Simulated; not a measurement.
# Bands by layer and vacuum level of the (001) face of hcp Tl (6-atom slab), part 2 of 3

How far below the vacuum do the levels of the (001) face of hcp Tl (6-atom slab) lie, and where along the normal do they sit?

DFT, PBEsol, plane-wave PAW, default files, scalar-relativistic (the session's first sound run).

So far, work function, upper face (eV): step 3 (relaxing the atoms) 3.74.

## 4. Layer-resolved bands, DOS and potential

This is the main run. States are solved along the surface zone's path and weighed by where they lie along the normal, since photoemission sees the top layers.

Contents of input.yaml:

```yaml
crystal:
  lattice:
    - [3.456, 0.0, 0.0]
    - [-1.728, 2.9929837955, 0.0]
    - [0.0, 0.0, 29.8125]
  atoms:
    - { symbol: Tl, position: [0.3333333333, 0.6666666667, 0.7304164963] }
    - { symbol: Tl, position: [0.6666666667, 0.3333333333, 0.6376499576] }
    - { symbol: Tl, position: [0.3333333333, 0.6666666667, 0.546331237] }
    - { symbol: Tl, position: [0.6666666667, 0.3333333333, 0.453668763] }
    - { symbol: Tl, position: [0.3333333333, 0.6666666667, 0.3623500424] }
    - { symbol: Tl, position: [0.6666666667, 0.3333333333, 0.2695835037] }
kpoints:
  mp_grid: { grid: [12, 12, 1] }
scf:
  occupations: { method: fermi_dirac, width: 0.05 }
  n_extra_bands: 11
hamiltonian:
  xc: pbesol
  pseudopotentials: { kind: paw }
output:
  forces: true
  write_potential: true
  volumetric_format: []
  efg: { contact_densities: true }
  dos:
    projected: true
    de: 0.05
    e_range: [-30, 12]
    method: { smearing: { sigma: 0.15, scheme: gaussian } }
  eigenstates:
    kpoints:
      - [0.33333333, 0.33333333, 0.0]
      - [0.31666667, 0.31666667, 0.0]
      - [0.3, 0.3, 0.0]
      - [0.28333333, 0.28333333, 0.0]
      - [0.26666667, 0.26666667, 0.0]
      - [0.25, 0.25, 0.0]
      # [... 40 more points ...]
      - [0.36666667, 0.26666667, 0.0]
      - [0.35, 0.3, 0.0]
    e_range: [-8.0, 4.0]
    unfold:
      supercell_matrix: [[1, 0, 0], [0, 1, 0], [0, 0, 1]]
      layers:
        axis: 3
        edges: [0.135412, 0.315967, 0.453616, 0.546384, 0.684033, 0.864588]
```

Run with:

```bash
> dft run input.yaml --threads 2 --pin off --max-ram 6144MiB --backend cpu --events-out ev --progress --plain --runs-dir out
```

Run time: 24 s. Hardware: 2 threads of Arm Neoverse V1, shared host; peak memory 0.85 GiB; 48 s of CPU time.

This step gave:

- share of occupied states in no projected shell: 0.0016 of the occupied states in the window
- DOS at the Fermi level: 3.177 states/eV/cell

A(k,E), total over k along the path and E. Zero: Fermi level.

Ten even steps from '_' (0.0 eV⁻¹) to '@' (6.9 eV⁻¹), each cell a mean:
```
::::--..::__++::____..::::::::____==--::......__..::::--..::
__::--++--====____________________..::..::::______----....__
----==--..**..::..______________....::--::..::::::__--::..--
==----::++::..__..::::......::::....::::::--__________++##++
----..::**--____________....________....::::..______..==----
++--::**----::..__________________..::==--....::::::..__++**
----##++==::____::..____________::..__==--....______::::..::
##@@##--____::..__..::::::::::::____::__--::..--::::::--++##
::..__________....________________..____..====--------++++--
________________....__________..::________--::::----==::____
____________________::::::::::..____________==++++--..______
____________________________________________________________
____________________________________________________________
____::::..__________________________________________________
@@%%==::..::__________________________..::--==....--++##@@@@
**==::....__::..____________________::__::..==######++====**
__--::....::__..::..____________::::__::....::::::----==::__
____::::::__::..__..::::::::::::____::__..::::====--::______
____..::::::__....______________..::__....::--______________
______::......__..::::______::::..__....::--________________
________--::..::______..::::______::..::::..________________
________..--::..::::__________..::..::..::__________________
```
Columns: k along the path (Å⁻¹) from 0 to 2.87; rows upwards: E (eV) from -7.7 to 2.76.

A(k,E), top over k along the path and E. Zero: Fermi level.

Ten even steps from '_' (0.00 eV⁻¹) to '@' (1.41 eV⁻¹), each cell a mean:
```
....::..::__++..____::------::..__--==::__..::__..::::==....
__::--++--==--______________________::..::::______::--....__
----==::..**..::..______________..::::==::........__..--..::
====--::**::..__::----::..::----::..::----::__________--**++
====..::++--__________..::..__________::::::________..::----
**--::**::::::::__________________..::----..__......____++##
--==##--....____--..__________..--..__::--....______::::..--
++++--..____..____::----::----::____..__..--..----::..--++++
..____________..__________________..______----....--====::..
________________....__________....________..::====----..____
____________________....::....______________::----::________
____________________________________________________________
____________________________________________________________
____....____________________________________________________
@@##--::....____________________________..::::....--++**%%@@
--==--::..__________________________..__::..==******++==----
__..--::..::____..______________....__::..::::--::--::::____
____..::::__::______............____::__::::::::::..________
______::::::__....______________..::__::..::::______________
______....::::__..::::______::::..__::::::..________________
________..::..::..____..::::______::..::::__________________
__________..::..::::__________::::..::..____________________
```
Columns: k along the path (Å⁻¹) from 0 to 2.87; rows upwards: E (eV) from -7.7 to 2.76.

A(k,E), middle over k along the path and E. Zero: Fermi level.

Values in eV⁻¹, 12 rows by 16 columns, each cell a mean:
```
0.26 0.34 0.36 0.57 0.03 0.07 0.11 0.10 0.03 0.35 0.21 0.13 0.05 0.26 0.29 0.24
0.42 0.50 0.36 0.23 0.13 0.08 0.01 0.04 0.12 0.21 0.36 0.24 0.17 0.16 0.41 0.44
0.42 0.15 0.45 0.14 0.01 0.06 0.12 0.10 0.02 0.04 0.17 0.27 0.12 0.18 0.39 0.40
0.46 0.63 0.47 0.17 0.10 0.06 0.01 0.02 0.10 0.13 0.44 0.14 0.19 0.19 0.16 0.47
0.65 0.37 0.02 0.10 0.12 0.07 0.11 0.10 0.06 0.18 0.12 0.39 0.29 0.27 0.48 0.62
0.02 0.01 0.01 0.00 0.08 0.18 0.18 0.17 0.17 0.01 0.01 0.27 0.52 0.49 0.27 0.02
0.01 0.01 0.01 0.00 0.00 0.01 0.03 0.02 0.00 0.00 0.01 0.01 0.04 0.03 0.01 0.01
0.42 0.38 0.22 0.03 0.00 0.00 0.00 0.00 0.00 0.01 0.12 0.25 0.05 0.04 0.19 0.36
0.59 0.25 0.15 0.20 0.11 0.01 0.01 0.01 0.03 0.21 0.19 0.21 0.64 0.72 0.66 0.71
0.09 0.28 0.18 0.15 0.14 0.21 0.19 0.21 0.21 0.13 0.12 0.22 0.37 0.35 0.28 0.03
0.01 0.16 0.25 0.11 0.13 0.16 0.11 0.14 0.17 0.11 0.21 0.30 0.05 0.01 0.01 0.01
0.00 0.01 0.25 0.23 0.12 0.05 0.08 0.05 0.09 0.18 0.22 0.13 0.00 0.00 0.00 0.00
```
Columns: k along the path (Å⁻¹) from 0 to 2.87; rows upwards: E (eV) from -7.7 to 2.76.

Peaks of A(k,E) at the labelled points: for each region the eleven nearest the zero at most, each over 6 % of that point's highest, and the highest may be left out; weight and spread sum the levels within three half widths or 0.3 eV, so near peaks share levels. Peaks of the spectral function, the first 40 of 78 rows:

| point | weight on | E (eV) | A (1/eV) | weight near the peak | rms spread of levels (eV) |
| --- | --- | --- | --- | --- | --- |
| K | total | -4.12 | 13.05 | 4 | 0.113 |
| K | total | -1.24 | 6.472 | 1 | 0 |
| K | total | -0.82 | 7.914 | 3 | 0.069 |
| K | total | -0.68 | 13.59 | 3 | 0.069 |
| K | total | -0.16 | 6.764 | 3 | 0.129 |
| K | total | 0.12 | 13.08 | 3 | 0.129 |
| K | total | 0.64 | 6.543 | 1 | 0 |
| K | total | 1.22 | 12.67 | 2 | 0 |
| K | total | 1.58 | 6.545 | 1 | 0 |
| K | total | 2.44 | 6.448 | 1 | 0 |
| K | top | -4.12 | 3.119 | 0.86 | 0.112 |
| K | top | -1.24 | 0.381 | 0.055 | 0 |
| K | top | -0.82 | 1.24 | 0.406 | 0.072 |
| K | top | -0.68 | 1.678 | 0.406 | 0.072 |
| K | top | -0.16 | 1.684 | 0.697 | 0.132 |
| K | top | 0.12 | 2.895 | 0.697 | 0.132 |
| K | top | 0.64 | 1.694 | 0.262 | 0 |
| K | top | 1.22 | 2.385 | 0.376 | 0 |
| K | top | 1.58 | 1.251 | 0.191 | 0 |
| K | top | 2.44 | 0.54 | 0.082 | 0 |
| K | middle | -4.34 | 0.789 | 0.999 | 0.207 |
| K | middle | -4.1 | 2.465 | 0.468 | 0.084 |
| K | middle | -1.24 | 1.753 | 0.276 | 0 |
| K | middle | -0.68 | 2.973 | 0.494 | 0.038 |
| K | middle | -0.16 | 1.427 | 0.373 | 0.135 |
| K | middle | 0.12 | 1.044 | 0.373 | 0.135 |
| K | middle | 0.64 | 0.774 | 0.117 | 0 |
| K | middle | 1.22 | 2.412 | 0.383 | 0 |
| K | middle | 1.58 | 0.795 | 0.118 | 0 |
| K | middle | 2.44 | 1.498 | 0.234 | 0 |
| Γ | total | -6.88 | 6.172 | 1 | 0 |
| Γ | total | -5.66 | 6.279 | 1 | 0 |
| Γ | total | -2.38 | 6.314 | 1 | 0 |
| Γ | total | -0.94 | 6.264 | 1 | 0 |
| Γ | total | 0.9 | 6.167 | 1 | 0 |
| Γ | total | 2.62 | 6.393 | 1 | 0 |
| Γ | top | -6.88 | 1.26 | 0.204 | 0 |
| Γ | top | -5.66 | 0.723 | 0.115 | 0 |
| Γ | top | -2.38 | 0.973 | 0.154 | 0 |
| Γ | top | -0.94 | 1.678 | 0.268 | 0 |

The DOS has structure finer than the step of the table below, so its rows give means over 1 eV, whole bins alone (the curve runs from -13.8 to 3.12 eV). Peaks (eV: height): total -11.6: 77.3; Tl 5d -11.6: 76.4; Tl 6p -1.2: 3.65, 1.5: 3.71, 2.0: 3.39, 3.0: 3.87; Tl 6s -7.2: 1.26, -6.4: 1.67, -5.4: 2.66, -4.2: 3.69.

The DOS by E, zero at the Fermi level; means over each step; values in states/eV/cell:

| E (eV) | total | Tl 5d | Tl 6p | Tl 6s |
| --- | --- | --- | --- | --- |
| -13 | 0 | 0 | 0 | 0 |
| -12 | 22.7 | 22.4 | 0.156 | 0.133 |
| -11 | 37.3 | 37.0 | 0.207 | 0.0647 |
| -10 | 0.234 | 0.00142 | 0.0562 | 0.176 |
| -9 | 0.874 | 0.0153 | 0.336 | 0.521 |
| -8 | 1.31 | 0.0363 | 0.560 | 0.709 |
| -7 | 1.69 | 0.0544 | 0.688 | 0.946 |
| -6 | 2.36 | 0.0770 | 0.777 | 1.50 |
| -5 | 2.91 | 0.0769 | 0.625 | 2.20 |
| -4 | 2.61 | 0.0418 | 0.320 | 2.24 |
| -3 | 0.0124 | 0 | 0.00804 | 0.00417 |
| -2 | 1.10 | 0.00942 | 0.998 | 0.0845 |
| -1 | 3.32 | 0.0444 | 2.80 | 0.440 |
| 0 | 3.21 | 0.0357 | 2.53 | 0.591 |
| 1 | 3.08 | 0.0313 | 2.39 | 0.586 |
| 2 | 3.15 | 0.0339 | 2.66 | 0.371 |

This run's widths, added to any smearing of the DOS itself: Gaussian 0.6 eV, Lorentzian 0.2 eV plus 0.08 an eV of depth. The intensity by binding energy, zero at the Fermi level; values in % of the maximum within 13 eV:

| binding energy (eV) | 21.2 eV | 150 eV | 1486.7 eV | 2984.3 eV | 8047.8 eV |
| --- | --- | --- | --- | --- | --- |
| -1 | 3.57 | 0.315 | 0.301 | 0.312 | 0.369 |
| 0 | 52.9 | 0.996 | 0.805 | 0.946 | 1.59 |
| 1 | 96.7 | 1.58 | 1.27 | 1.53 | 2.67 |
| 2 | 41.0 | 0.965 | 0.831 | 0.942 | 1.44 |
| 3 | 9.95 | 0.852 | 0.776 | 0.836 | 1.15 |
| 4 | 35.6 | 2.34 | 1.88 | 2.21 | 4.03 |
| 5 | 45.7 | 2.89 | 2.30 | 2.64 | 4.56 |
| 6 | 42.5 | 2.88 | 2.45 | 2.72 | 4.18 |
| 7 | 34.8 | 3.15 | 2.86 | 3.05 | 4.10 |
| 8 | 26.5 | 4.20 | 4.03 | 4.18 | 4.96 |
| 9 | 16.5 | 7.32 | 7.34 | 7.45 | 7.97 |
| 10 | 6.56 | 20.0 | 20.6 | 20.7 | 21.0 |
| 11 | - | 81.2 | 82.9 | 83.1 | 83.2 |
| 12 | - | 66.9 | 65.8 | 65.7 | 65.6 |
| 13 | - | 16.1 | 15.9 | 15.8 | 15.9 |

Maxima picked by a test of local sharpness, so broad peaks and shoulders can be missing; peaks within 0.45 eV of a curve's cut are left out. Valence peaks, by row:

| photon energy (eV) | binding energy (eV) | height (% of the maximum within 13 eV) | main shell | its share (%) |
| --- | --- | --- | --- | --- |
| 21.2 | 4.6 | 46.48 | Tl 6s | 58.28 |
| 21.2 | 0.7 | 100 | Tl 6p | 94.44 |
| 150 | 11.4 | 100 | Tl 5d | 99.85 |
| 1487 | 11.4 | 100 | Tl 5d | 99.89 |
| 2984 | 11.4 | 100 | Tl 5d | 99.85 |
| 8048 | 11.4 | 100 | Tl 5d | 99.67 |

The planar mean, electrostatic potential oscillates, so the rows of the table below give means over windows of 2.76 Å about each position, cut where the curve ends. Its maxima inside the range that stand out by 2 % of the span (Å: eV): 9.4: 1.36, 12.2: 1.33, 14.9: 1.51, 17.6: 1.33, 20.4: 1.36. Its minima: 8.0: -12.0, 10.7: -11.9, 13.6: -12.0, 16.2: -12.0, 19.1: -11.9, 21.8: -12.0.

From the Fermi level. The planar mean, electrostatic potential by z; means over each step:

| z (Å) | planar mean, electrostatic potential (eV) |
| --- | --- |
| 1.38 | 3.74 |
| 4.14 | 3.72 |
| 6.90 | -2.15 |
| 9.66 | -5.12 |
| 12.42 | -5.26 |
| 15.18 | -5.06 |
| 17.94 | -5.25 |
| 20.70 | -5.14 |
| 23.46 | 0.873 |
| 26.22 | 3.73 |
| 28.98 | 3.74 |

Sums over each group's atoms; left-over states aren't shared out by site. Site centres, by row:

| group | element | shell | occupied states | centre of occupied part (eV) | centre up to the window's top (eV) |
| --- | --- | --- | --- | --- | --- |
| layer 1 | Tl | 6s | 1.606 | -5.519 | -4.624 |
| layer 1 | Tl | 6p | 1.383 | -3.175 | -0.4341 |
| layer 1 | Tl | 5d | 9.974 | -11.42 | -11.4 |
| layer 2 | Tl | 6s | 1.505 | -5.518 | -4.287 |
| layer 2 | Tl | 6p | 1.527 | -3.684 | -1.354 |
| layer 2 | Tl | 5d | 9.964 | -11.34 | -11.31 |
| layer 3 | Tl | 6s | 1.529 | -5.399 | -4.359 |
| layer 3 | Tl | 6p | 1.49 | -3.749 | -1.275 |
| layer 3 | Tl | 5d | 9.964 | -11.32 | -11.29 |
| other layers | Tl | 6s | 4.64 | -5.479 | -4.424 |
| other layers | Tl | 6p | 4.4 | -3.546 | -0.9902 |
| other layers | Tl | 5d | 29.9 | -11.36 | -11.34 |

Window up to 3.1 eV. Shell moments, by row:

| element | shell | occupied states an atom | centre of occupied part (eV) | rms width of occupied part (eV) | centre up to the window's top (eV) | rms width up to the window's top (eV) |
| --- | --- | --- | --- | --- | --- | --- |
| Tl | 6s | 1.547 | -5.479 | 2.232 | -4.424 | 3.257 |
| Tl | 6p | 1.467 | -3.546 | 3.293 | -0.9902 | 3.573 |
| Tl | 5d | 9.967 | -11.36 | 0.5929 | -11.34 | 0.799 |

The broadened DOS, unweighted empty DOS by E, zero at the Fermi level; read off at these points:

E (eV), broadened DOS, unweighted empty DOS (states/eV/cell) and a bar:
```
    -0.93       0.00 
    -0.82       0.00 
    -0.72       0.01 
    -0.53       0.07 #
    -0.42       0.16 #
    -0.33       0.34 ###
    -0.23       0.64 #####
    -0.12       1.04 #########
    -0.03       1.52 ############
     0.17       2.40 ####################
     0.28       2.66 ######################
     0.38       2.77 #######################
     0.47       2.77 #######################
     0.57       2.73 ######################
     0.68       2.71 ######################
     0.88       2.86 #######################
     0.97       3.01 #########################
     1.07       3.20 ##########################
     1.18       3.39 ############################
     1.27       3.54 #############################
     1.38       3.64 ##############################
     1.48       3.66 ##############################
     1.57       3.62 ##############################
     1.68       3.53 #############################
     1.77       3.44 ############################
     1.88       3.36 ############################
     1.98       3.28 ###########################
     2.08       3.19 ##########################
     2.27       2.98 ########################
     2.38       2.94 ########################
     2.48       3.01 #########################
```

The spectra weight each projected shell by its atomic cross section (Dirac–Hartree–Slater) and angular factor, for unpolarised light with the analyser at 60° from the beam. Broadening, on top of any smearing of the DOS itself: a Gaussian of 0.6 eV and a Lorentzian of 0.2 eV plus 0.08 times the binding energy (full widths), Fermi edge at 77 K. Each atom is damped by exp[−depth/(λ cos θ)], θ = 60° from the normal, λ from the universal curve. Curves are cut 10 eV under the photon energy, above any shell that the free atom's threshold puts out of reach, or at the lower edge of the window: 10.2 eV at 21.2 eV, 13.8 eV at 150 eV, 13.8 eV at 1486.7 eV, 13.8 eV at 2984.3 eV and 13.8 eV at 8047.8 eV. Dipole terms alone, which is rough above 3 keV; no background, satellites or final-state effects.

How the area divides among the shells (%):

| shell | 21.2 eV | 150 eV | 1486.7 eV | 2984.3 eV | 8047.8 eV |
| --- | --- | --- | --- | --- | --- |
| Tl 6s | 26.3 | 3.0 | 2.0 | 2.6 | 5.9 |
| Tl 6p | 73.7 | 1.2 | 0.8 | 1.1 | 2.2 |
| Tl 5d | 0.0 | 95.8 | 97.2 | 96.3 | 91.9 |

Regions along c: top from 20.4 to 25.8 Å, middle from 13.5 to 16.3 Å.

States with weight above 0.08 nearest the zero at K of the zone, within the window kept, -8.0 to 2.8 eV (levels that the program groups as degenerate share a row):

| E (eV) | weight, total | weight, top | weight, middle |
| --- | --- | --- | --- |
| -4.11 | 2.00 | 0.49 | 0.39 |
| -1.23 | 1.00 | 0.06 | 0.28 |
| -0.82 | 1.00 | 0.17 | 0.04 |
| -0.68 | 2.00 | 0.24 | 0.46 |
| -0.15 | 1.00 | 0.25 | 0.22 |
| 0.12 | 2.00 | 0.44 | 0.15 |
| 0.65 | 1.00 | 0.26 | 0.12 |
| 1.21 | 2.00 | 0.38 | 0.38 |
| 1.59 | 1.00 | 0.19 | 0.12 |
| 2.44 | 1.00 | 0.08 | 0.23 |

States with weight above 0.08 nearest the zero at Γ of the zone, within the window kept, -8.0 to 2.8 eV (levels that the program groups as degenerate share a row):

| E (eV) | weight, total | weight, top | weight, middle |
| --- | --- | --- | --- |
| -6.87 | 1.00 | 0.20 | 0.15 |
| -5.67 | 1.00 | 0.12 | 0.20 |
| -2.38 | 1.00 | 0.15 | 0.18 |
| -0.95 | 1.00 | 0.27 | 0.11 |
| 0.89 | 1.00 | 0.28 | 0.12 |
| 2.62 | 1.00 | 0.27 | 0.11 |

States with weight above 0.08 nearest the zero at M of the zone, within the window kept, -8.0 to 2.8 eV (levels that the program groups as degenerate share a row):

| E (eV) | weight, total | weight, top | weight, middle |
| --- | --- | --- | --- |
| -4.63 | 1.00 | 0.08 | 0.24 |
| -4.50 | 1.00 | 0.25 | 0.17 |
| -4.44 | 1.00 | 0.17 | 0.06 |
| -2.35 | 1.00 | 0.19 | 0.23 |
| -2.16 | 1.00 | 0.07 | 0.19 |
| -1.71 | 1.00 | 0.34 | 0.07 |
| -1.23 | 1.00 | 0.09 | 0.14 |
| -0.80 | 1.00 | 0.26 | 0.15 |
| 0.08 | 1.00 | 0.11 | 0.22 |
| 1.77 | 1.00 | 0.17 | 0.17 |

The largest force component on a free atom is 0.005 eV/Å, so the atoms are at rest for these settings too. At the Fermi level the DOS is 3.18 states/eV a cell, and on the broadened curves Tl 6p holds 78 % of the total there.

(Continued in part 3 of 3.)

[Logs are printed without paths, hosts, clocks, repeated set-up lines and the standing remarks that a program may print on its own settings, such as how far it seeks lower states.]

[Hosts, paths, dates, database ids (printed as entryN), source tags and the programs' standing remarks are cut or masked in the printed files.]

[Maps of the electrostatic potential energy from the program leave out the sawtooth potential of an applied field or a dipole correction, so their vacuum need not be flat; work functions include it.]
